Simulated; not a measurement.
**GdNi: which magnetic order is lowest**

Wanted: the moments of GdNi and the energy of each order that was tried.

Method: PBEsol with U = 6 eV on Gd f; plane-wave spin-polarised DFT, collinear, default PAW files, self-consistent single point.

Most raw output is cut from this account.

### Step 1. Starting point

Symmetry: Cmcm, No. 63, orthorhombic system. Conventional cell: a = 3.778 Å, b = 10.365 Å, c = 4.221 Å, α = 90.00°, β = 90.00°, γ = 90.00°. Nearest to Gd lie 7 Ni at 2.90 to 2.99 Å. Nearest to Ni lie 2 Ni at 2.58 Å and 7 Gd at 2.90 to 2.99 Å. Farther neighbours are not listed.

### Step 2. Start 1: ferro ++++

The first start has every moment pointing the same way.

File input.yaml:

```yaml
crystal:
  lattice:
    - [1.889, -5.1825, 0.0]
    - [1.889, 5.1825, 0.0]
    - [0.0, 0.0, 4.221]
  atoms:
    - { symbol: Gd, position: [0.86, 0.14, 0.25], spin: 7.0 }
    - { symbol: Gd, position: [0.14, 0.86, 0.75], spin: 7.0 }
    - { symbol: Ni, position: [0.572, 0.428, 0.25], spin: 1.0 }
    - { symbol: Ni, position: [0.428, 0.572, 0.75], spin: 1.0 }
magnetization:
  spin_polarized: true
kpoints:
  mp_grid: { grid: [12, 12, 10] }
hamiltonian:
  xc: pbesol
  hubbard:
    sites: [{ species: Gd, l: f, u_eff: 6.0 }]
    projectors: ortho-atomic
scf:
  occupations: { method: fermi_dirac, width: 0.1 }
  lower_state_search: "off"
checkpoint:
  write: ground.run
  compress: false
  write_wavefunctions: false
  write_every: 100000
```

On the command line:

```
> dft run input.yaml --threads 4 --pin off --max-ram 8192MiB --backend cpu --events-out ev --progress --plain --runs-dir out
```

Elapsed: 46 s, on 4 threads of Arm Neoverse V2, shared host; peak memory 1.8 GiB.

Site moment by atom:

| atom | site moment (μB) |
| --- | --- |
| Gd1 | 7.12 |
| Gd2 | 7.12 |
| Ni3 | -0.12 |
| Ni4 | -0.12 |

The run ends ferromagnetic, with moments up to 7.12 μB; some typed moments fell under 0.15 μB.

### Step 3. Run 2 (antiferro +−−+)

Opposed moments come next; the k mesh has the same density, so that energies compare.

input.yaml, the sections that differ from step 2:

```yaml
crystal:
  lattice:
    - [1.889, -5.1825, 0.0]
    - [1.889, 5.1825, 0.0]
    - [0.0, 0.0, 4.221]
  atoms:
    - { symbol: Gd, position: [0.86, 0.14, 0.25], spin: 7.0 }
    - { symbol: Gd, position: [0.14, 0.86, 0.75], spin: -7.0 }
    - { symbol: Ni, position: [0.572, 0.428, 0.25], spin: -1.0 }
    - { symbol: Ni, position: [0.428, 0.572, 0.75], spin: 1.0 }
# magnetization, kpoints, hamiltonian, scf, checkpoint: as in step 2
```

Wall time 95 s (4 threads); peak memory 2 GiB.

Site moment by atom:

| atom | site moment (μB) |
| --- | --- |
| Gd1 | 7.07 |
| Gd2 | -7.07 |
| Ni3 | 0.01 |
| Ni4 | -0.01 |

The run ends antiferromagnetic, with moments up to 7.07 μB; some typed moments fell under 0.15 μB, 8.65 meV an atom above the first run in free energy.

### Step 4. Run 3 (antiferro +−+−)

A self-consistent run from these starting moments shows which magnetic state they lead to.

Edit input.yaml of step 3 so:

```diff
@@ -8,4 +8,4 @@
     - { symbol: Gd, position: [0.14, 0.86, 0.75], spin: -7.0 }
-    - { symbol: Ni, position: [0.572, 0.428, 0.25], spin: -1.0 }
-    - { symbol: Ni, position: [0.428, 0.572, 0.75], spin: 1.0 }
+    - { symbol: Ni, position: [0.572, 0.428, 0.25], spin: 1.0 }
+    - { symbol: Ni, position: [0.428, 0.572, 0.75], spin: -1.0 }
 magnetization:
```

It took 96 s on 4 threads; peak memory 2 GiB; 6.3 min of CPU time.

Site moment by atom:

| atom | site moment (μB) |
| --- | --- |
| Gd1 | 7.07 |
| Gd2 | -7.07 |
| Ni3 | 0.01 |
| Ni4 | -0.01 |

The run ends antiferromagnetic, with moments up to 7.07 μB; some typed moments fell under 0.15 μB, 8.65 meV an atom above the first run in free energy.

### Step 5. Run 4 (antiferro q=(0,0,1/2) +−+−−+−+)

Wavevectors q are in fractions of the reciprocal vectors of the first cell as typed.

This order needs a doubled cell of 8 atoms.

input.yaml, the sections that differ from step 4:

```yaml
crystal:
  lattice:
    - [1.889, -5.1825, 0.0]
    - [1.889, 5.1825, 0.0]
    - [0.0, 0.0, 8.442]
  atoms:
    - { symbol: Gd, position: [0.86, 0.14, 0.125], spin: 7.0 }
    - { symbol: Gd, position: [0.86, 0.14, 0.625], spin: -7.0 }
    - { symbol: Gd, position: [0.14, 0.86, 0.375], spin: 7.0 }
    - { symbol: Gd, position: [0.14, 0.86, 0.875], spin: -7.0 }
    - { symbol: Ni, position: [0.572, 0.428, 0.125], spin: -1.0 }
    - { symbol: Ni, position: [0.572, 0.428, 0.625], spin: 1.0 }
    - { symbol: Ni, position: [0.428, 0.572, 0.375], spin: -1.0 }
    - { symbol: Ni, position: [0.428, 0.572, 0.875], spin: 1.0 }
kpoints:
  mp_grid: { grid: [12, 12, 5] }
# magnetization, hamiltonian, scf, checkpoint: as in step 4
```

Wall time 86 s (4 threads); peak memory 4.7 GiB; 5.7 min of CPU time.

The run ends antiferromagnetic, with moments up to 7.08 μB; some typed moments fell under 0.15 μB, 6.65 meV an atom above the first run in free energy.

### Step 6. Start 5: antiferro q=(1/2,1/2,1/2) +−+−−+−+

The density is converged from the given moments; the state reached depends on that start.

The cell is doubled to 8 atoms to hold this order.

This run holds the same structure in another cell (a 5.516 → 11.032 Å, b 5.516 → 3.778 Å, c 8.442 → 6.946 Å, α 90.0 → 74.2°, β 90.0 → 37.4°, γ 139.9 → 70.0°).

input.yaml, the sections that differ from step 5:

```yaml
crystal:
  lattice:
    - [3.778, -10.365, 0.0]
    - [3.778, 0.0, 0.0]
    - [1.889, -5.1825, 4.221]
  atoms:
    - { symbol: Gd, position: [0.235, 0.14, 0.25], spin: 7.0 }
    - { symbol: Gd, position: [0.735, 0.14, 0.25], spin: -7.0 }
    - { symbol: Gd, position: [0.265, 0.86, 0.75], spin: 7.0 }
    - { symbol: Gd, position: [0.765, 0.86, 0.75], spin: -7.0 }
    - { symbol: Ni, position: [0.947, 0.428, 0.25], spin: -1.0 }
    - { symbol: Ni, position: [0.447, 0.428, 0.25], spin: 1.0 }
    - { symbol: Ni, position: [0.553, 0.572, 0.75], spin: -1.0 }
    - { symbol: Ni, position: [0.053, 0.572, 0.75], spin: 1.0 }
kpoints:
  mp_grid: { grid: [6, 12, 12] }
# magnetization, hamiltonian, scf, checkpoint: as in step 5
```

The job ended after 5.3 min (4 threads; peak memory 6.1 GiB).

The run ends antiferromagnetic, with moments up to 7.08 μB; some typed moments fell under 0.15 μB, 7.37 meV an atom above the first run in free energy.

### Step 7. Energies of the orders

Lowest of the starts tried; no proof of the ground state; magnetic atoms are those with over 0.25 μB in the lowest state with moments; «order kept» is no where a typed moment turned over or fell under 0.15 μB. Ranking, by row:

| typed order | final state | order kept | energy over the lowest (meV an atom) | energy (meV a magnetic atom) | largest moment (μB) | net moment (μB a cell) | atoms |
| --- | --- | --- | --- | --- | --- | --- | --- |
| ferro ++++ | ferromagnetic | no | 0 | 0 | 7.122 | 14.65 | 4 |
| antiferro q=(0,0,1/2) +-+--+-+ | antiferromagnetic | no | 6.65 | 13.3 | 7.082 | 0 | 8 |
| antiferro q=(1/2,1/2,1/2) +-+--+-+ | antiferromagnetic | no | 7.367 | 14.73 | 7.077 | 0 | 8 |
| antiferro +--+ | antiferromagnetic | no | 8.652 | 17.3 | 7.07 | 0 | 4 |
| antiferro +-+- | antiferromagnetic | no | 8.652 | 17.3 | 7.07 | 0 | 4 |

### Step 8. What came out

* lowest state found: ferromagnetic (typed ferro ++++)
* largest site moment in that state: 7.12 μB
* net moment a cell in that state: 14.7 μB
* next state: antiferromagnetic, 13.3 meV a magnetic atom higher

What this shows: Of the runs that finished, the ferromagnetic state from the start «ferro ++++» lies lowest, with moments up to 7.12 μB, 13 meV a magnetic atom below the next, an antiferromagnetic state.

**Limits.** The k meshes of the cells are not all equivalent, which blurs small differences. Only free energies at a smearing of 0.1 eV are compared; with states at the Fermi level the differences shift at zero width. Only 4 distinct end states were reached, which is no proof of the ground state: further patterns and wavevectors are not in the ranking. The cell is a database entry; whether it is the phase that this substance takes at low temperature was not checked, so the results belong to this structure alone. The program's own search for lower states was off in the run that this rests on. The 4f shell is half filled, so it carries no orbital moment to first order.

[Logs and program files are shortened in this print: banners, set-up blocks, solver, clock and traceback lines can be left out without a mark of their own.]

[Logs are printed without paths, hosts, clocks, repeated set-up lines and the standing remarks that a program may print on its own settings, such as how far it seeks lower states.]

[Hosts, paths, dates, database ids (printed as entryN), source tags and the programs' standing remarks are cut or masked in the printed files.]

[Where a cell is said to come from a database of computed structures, the database is the Materials Project.]
